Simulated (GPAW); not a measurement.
## Energy-loss spectra of NaF (Villiaumite) at finite momentum

Aim: the loss function of NaF (Villiaumite) against energy and momentum transfer, as electron energy-loss or inelastic X-ray scattering sees it.

Method: DFT, LDA, plane-wave PAW (GPAW data sets), scalar-relativistic, RPA, finite momentum transfer, in GPAW 26.7.0.

## Step 1: The structure

It takes space group Fm-3m (No. 225, cubic). Conventional cell: a = 4.640 Å, b = 4.640 Å, c = 4.640 Å, α = 90.00°, β = 90.00°, γ = 90.00°. Nearest to Na lie 6 F at 2.32 Å. F has 6 Na at 2.32 Å nearest. Farther neighbours and most contacts between anions are not listed.

Coordinates:

```cif
data_structure
_symmetry_space_group_name_H-M 'Fm-3m'
_symmetry_Int_Tables_number 225
_cell_length_a 4.6400
_cell_length_b 4.6400
_cell_length_c 4.6400
_cell_angle_alpha 90.000
_cell_angle_beta 90.000
_cell_angle_gamma 90.000
_cell_volume 99.90
loop_
_atom_site_label
_atom_site_type_symbol
_atom_site_symmetry_multiplicity
_atom_site_Wyckoff_symbol
_atom_site_fract_x
_atom_site_fract_y
_atom_site_fract_z
_atom_site_occupancy
Na1 Na 4 a 0.00000 0.00000 0.00000 1
F1 F 4 b 0.50000 0.00000 0.00000 1
```

## Step 2: Ground state

First the ground state: is it a metal or has it a gap?

This step: DFT, LDA, plane-wave PAW (GPAW data sets), scalar-relativistic, ground state (GPAW 26.7.0).

File gs.py:

```python
from ase import Atoms
from ase.dft.bandgap import bandgap
from gpaw import GPAW, PW, FermiDirac

atoms = Atoms(['Na', 'F'],
              cell=[[0.000000000000, 2.320000000000, 2.320000000000],
                    [2.320000000000, 0.000000000000, 2.320000000000],
                    [2.320000000000, 2.320000000000, 0.000000000000]],
              scaled_positions=[[0.000000000000, 0.000000000000, 0.000000000000],
                                [0.500000000000, 0.500000000000, 0.500000000000]],
              pbc=[True, True, True])
atoms.calc = GPAW(mode=PW(400), xc='LDA', kpts={'size': (8, 8, 8), 'gamma': True},
                  occupations=FermiDirac(0.05), maxiter=150, txt='gs.txt')
print('energy (eV)', atoms.get_potential_energy())
print('Fermi level (eV)', atoms.calc.get_fermi_level())
print('valence electrons', atoms.calc.get_number_of_electrons())
print('gap (eV)', bandgap(atoms.calc, output=None)[0])
print('direct gap (eV)', bandgap(atoms.calc, direct=True, output=None)[0])
atoms.calc.write('gs.gpw')
```

On the command line:

```
> OMP_NUM_THREADS=1 python gs.py
```

Numbers of over 12 decimals in the logs are rounded to 6 here.

What it wrote:

```text
__  _  _
 | _ |_)|_||  |
 |__||  | ||/\| - 26.7.0

Versions:
  Python: 3.12.14
  ASE:    3.29.0
  Numpy:  2.5.5
  Scipy:  1.18.1
  Libxc:  7.0.0

Input parameters:
  mode=PW(ecut=400.0),
  kpts=MonkhorstPack(size=(8, 8, 8), gamma=True),
  maxiter=150,
  occupations=Occupations(name='fermi-dirac', width=0.05, fixmagmom=False),
  xc=XC(name='LDA')

Diagonalizing LCAO Hamiltonian
Converting LCAO to pw mode

[...]
|          1 |       -20.952 |     2.000 |
|          2 |       -20.952 |     2.000 |
[...]
|          9 |        24.530 |     0.000 |
|         10 |        24.530 |     0.000 |

Gap: 5.912 eV
Transition (v -> c):
  (s=0, k=0, n=6, [0.00, 0.00, 0.00]) -> (s=0, k=0, n=7, [0.00, 0.00, 0.00])
No difference between direct/indirect transitions

--- standard output ---
energy (eV) -8.153554
Fermi level (eV) -0.204313
valence electrons 14.0
gap (eV) 5.911788
direct gap (eV) 5.911788
[key lines of the parts left out:]
Converged in 8 steps
Free energy:      -8.153554
dipole moment: (-4.363573, -4.363573, -4.363573)  # |e|*Ang
```

It took 3.1 s on 1 thread of Arm Neoverse V2, shared host; peak memory 0.12 GiB.

Numbers from this step:

| Quantity | Value |
| --- | --- |
| energy | -8.154 eV |
| Fermi energy | -0.2043 eV |
| gap on the k-mesh | 5.912 eV |
| direct gap on the mesh | 5.912 eV |
| electrons | 14 |

There is a gap, 5.91 eV on this mesh (points off the mesh can give less).

## Step 3: Bands for the response

At the fixed density, many empty bands are solved on the mesh of the response, since the spectrum sums over them.

This step: DFT, LDA, plane-wave PAW (GPAW data sets), scalar-relativistic, bands at fixed density (GPAW 26.7.0).

File nscf.py:

```python
from ase.dft.bandgap import bandgap
from gpaw import GPAW, FermiDirac

calc = GPAW('gs.gpw').fixed_density(kpts={'size': (16, 16, 16), 'gamma': True}, nbands=28, convergence={'bands': 22},
                                    occupations=FermiDirac(0.001), txt='nscf.txt')
print('gap (eV)', bandgap(calc, output=None)[0])
print('direct gap (eV)', bandgap(calc, direct=True, output=None)[0])
print('top band over the Fermi level (eV)', min(calc.get_eigenvalues(kpt=k)[21] for k in range(len(calc.get_ibz_k_points()))) - calc.get_fermi_level())
calc.write('full.gpw', mode='all')
```

On the command line:

```
> OMP_NUM_THREADS=1 python nscf.py
```

What it wrote:

```text
Diagonalizing LCAO Hamiltonian
Converting LCAO to pw mode
convergence criteria:
- Maximum integral of absolute [eigenst]ate change: 4e-08 eV^2 / valence electron
maximum number of iterations: 150

SCF iterations
|iter     |      energy | eigst |  dens |
|iter:   1||             | +3.04 |       |
|iter:   2||             | +1.08 |       |
|iter:   3||             | -1.48 |       |
|iter:   4||             | -3.26 |       |
|iter:   5||             | -5.12 |       |
|iter:   6||             | -6.56 |       |
|iter:   7||             | -7.48c|       |
SCF steps: 7
  __  _  _
 | _ |_)|_||  |
 |__||  | ||/\| - 26.7.0

Versions:
  Python: 3.12.14
  ASE:    3.29.0
  Numpy:  2.5.5
  Scipy:  1.18.1
  Libxc:  7.0.0

Input parameters:
  mode=PW(ecut=400.0),
  convergence={'bands': 22},
  gpts=array([16, 16, 16]),
  kpts=MonkhorstPack(size=(16, 16, 16), gamma=True),
  maxiter=150,
  nbands=28,
  occupations=Occupations(name='fermi-dirac', width=0.001, fixmagmom=False),
  parallel={},
  xc=XC(name='LDA')

--- standard output ---
gap (eV) 5.911788
direct gap (eV) 5.911788
top band over the Fermi level (eV) 36.795133
```

The job ended after 21 s (1 thread; peak memory 0.17 GiB).

## Step 4: Loss at finite momentum

The inverse dielectric function at finite momentum is what electrons and inelastic X-rays measure.

This step: DFT, LDA, plane-wave PAW (GPAW data sets), scalar-relativistic, RPA, finite momentum transfer (GPAW 26.7.0).

File eels.py:

```python
import numpy as np
from gpaw.response.df import DielectricFunction

df = DielectricFunction('full.gpw', frequencies={'type': 'nonlinear', 'domega0': 0.03, 'omega2': 8},
                        ecut=50,
                        eta=0.1,
                        nbands=22,
                        txt='df.txt')
for i, q_c in enumerate([[0.0625000000, 0.0625000000, 0.0625000000], [0.1250000000, 0.1250000000, 0.1250000000], [0.1875000000, 0.1875000000, 0.1875000000], [0.3750000000, 0.3750000000, 0.3750000000], [0.5000000000, 0.5000000000, 0.5000000000]]):
    df.get_eels_spectrum(xc='RPA', q_c=np.array(q_c), filename=f'eels_{i}.csv')
```

On the command line:

```
> OMP_NUM_THREADS=1 python eels.py
```

What it wrote:

```text
Using integrator: PointIntegrator
NonLinearFrequencyDescriptor(from 0.000 to 68.379 eV, 503 points)
Nonperiodic BCs:  [False False False]
Using integrator: PointIntegrator
NonLinearFrequencyDescriptor(from 0.000 to 68.379 eV, 503 points)
Nonperiodic BCs:  [False False False]

Calculating chi0 body with:
    Ground state adapter containing:
    Number of spins: 1
    Number of kpoints: 4096
    Number of irreducible kpoints: 145
    Number of completely occupied states: 7
    Number of partially occupied states: 7

    Linear response parametrization:
    q_c: [0.0625, 0.0625, 0.0625]
    Number of frequency points: 503
    Planewave cutoff: 50.0
    Number of bands: 22
    Number of planewaves: 15
    Broadening (eta): 0.1

Integrating chi0 body.

Symmetries of q_c:
    Direct symmetries (Uq -> q): 6
    Indirect symmetries (TUq -> q): 0
In total 6 allowed symmetries.

816 groups of equivalent kpoints. 80.078125% reduction.

Integral kind: spectral function
```

The job ended after 31 s (1 thread; peak memory 0.2 GiB).

This step gave:

* centre of weight of the strongest loss peak in the window: 20.79 eV

The loss function −Im 1/ε(q,E) has structure finer than the step of the table below, so its rows give means over 1 eV, whole bins alone (the curve runs from 0 to 29.9 eV). Peaks (eV: height): q = 0.15 Å⁻¹ 11.2: 0.326, 14.5: 0.547, 20.6: 0.946, 24.3: 0.549; q = 0.29 Å⁻¹ 11.3: 0.338, 14.4: 0.556, 20.6: 0.903, 24.3: 0.523; q = 0.44 Å⁻¹ 11.3: 0.317, 14.4: 0.535, 20.6: 0.830, 24.3: 0.486; q = 0.88 Å⁻¹ 13.7: 0.405, 14.7: 0.373, 21.1: 0.607; q = 1.17 Å⁻¹ 13.4: 0.335, 15.1: 0.314, 21.2: 0.499.

The momentum lies along (0.58, 0.58, 0.58). Table of loss function −Im 1/ε(q,E) by energy loss; means over each step:

| energy loss (eV) | q = 0.15 Å⁻¹ | q = 0.29 Å⁻¹ | q = 0.44 Å⁻¹ | q = 0.88 Å⁻¹ | q = 1.17 Å⁻¹ |
| --- | --- | --- | --- | --- | --- |
| 1 | 3.6e-4 | 3.5e-4 | 3.2e-4 | 2.4e-4 | 1.8e-4 |
| 2 | 7.7e-4 | 7.3e-4 | 6.8e-4 | 5.0e-4 | 3.7e-4 |
| 3 | 0.00130 | 0.00123 | 0.00113 | 8.0e-4 | 5.9e-4 |
| 4 | 0.00212 | 0.00198 | 0.00180 | 0.00121 | 8.7e-4 |
| 5 | 0.00407 | 0.00361 | 0.00309 | 0.00184 | 0.00127 |
| 6 | 0.0367 | 0.0261 | 0.0137 | 0.00346 | 0.00204 |
| 7 | 0.105 | 0.0984 | 0.0856 | 0.0182 | 0.00534 |
| 8 | 0.153 | 0.146 | 0.139 | 0.0836 | 0.0348 |
| 9 | 0.175 | 0.170 | 0.164 | 0.129 | 0.0796 |
| 10 | 0.205 | 0.200 | 0.192 | 0.157 | 0.121 |
| 11 | 0.290 | 0.280 | 0.264 | 0.195 | 0.149 |
| 12 | 0.256 | 0.255 | 0.249 | 0.215 | 0.170 |
| 13 | 0.197 | 0.206 | 0.215 | 0.248 | 0.230 |
| 14 | 0.475 | 0.474 | 0.466 | 0.355 | 0.270 |
| 15 | 0.470 | 0.460 | 0.436 | 0.352 | 0.293 |
| 16 | 0.420 | 0.411 | 0.389 | 0.308 | 0.244 |
| 17 | 0.392 | 0.380 | 0.360 | 0.272 | 0.211 |
| 18 | 0.337 | 0.331 | 0.320 | 0.265 | 0.207 |
| 19 | 0.375 | 0.368 | 0.355 | 0.295 | 0.244 |
| 20 | 0.630 | 0.601 | 0.558 | 0.432 | 0.353 |
| 21 | 0.707 | 0.700 | 0.685 | 0.558 | 0.456 |
| 22 | 0.535 | 0.538 | 0.541 | 0.505 | 0.438 |
| 23 | 0.437 | 0.427 | 0.418 | 0.388 | 0.354 |
| 24 | 0.491 | 0.480 | 0.463 | 0.394 | 0.345 |
| 25 | 0.349 | 0.349 | 0.350 | 0.326 | 0.291 |
| 26 | 0.292 | 0.292 | 0.292 | 0.272 | 0.242 |
| 27 | 0.259 | 0.256 | 0.253 | 0.236 | 0.222 |
| 28 | 0.248 | 0.248 | 0.248 | 0.241 | 0.226 |
| 29 | 0.315 | 0.315 | 0.315 | 0.309 | 0.296 |

## Step 5: Outcome

```yaml
centre_of_weight_of_the_strongest_loss_peak_in_the_window: 20.8 eV
```

What this shows: At q = 0.15 Å⁻¹ the loss function has distinct maxima near 14.5 eV, 16.4 eV, 20.5 eV and 24.3 eV. Loss at finite momentum: the centre of weight of the main loss peak, taken over the points above half height, moves from 20.8 eV at q = 0.15 Å⁻¹ to 21.3 eV at 0.44 Å⁻¹. Heights and fine structure depend on the k-mesh and the broadening typed. The window ends at 30 eV, and stronger loss can lie above it. Excitons are missing, and the LDA gap sets the onset of loss too low as a rule.

[Machine, clock and banner lines and Python warnings are left out of the logs.]

[Logs are printed without paths, hosts, clocks, repeated set-up lines and the standing remarks that a program may print on its own settings, such as how far it seeks lower states.]

[Hosts, paths, dates, database ids (printed as entryN), source tags and the programs' standing remarks are cut or masked in the printed files.]
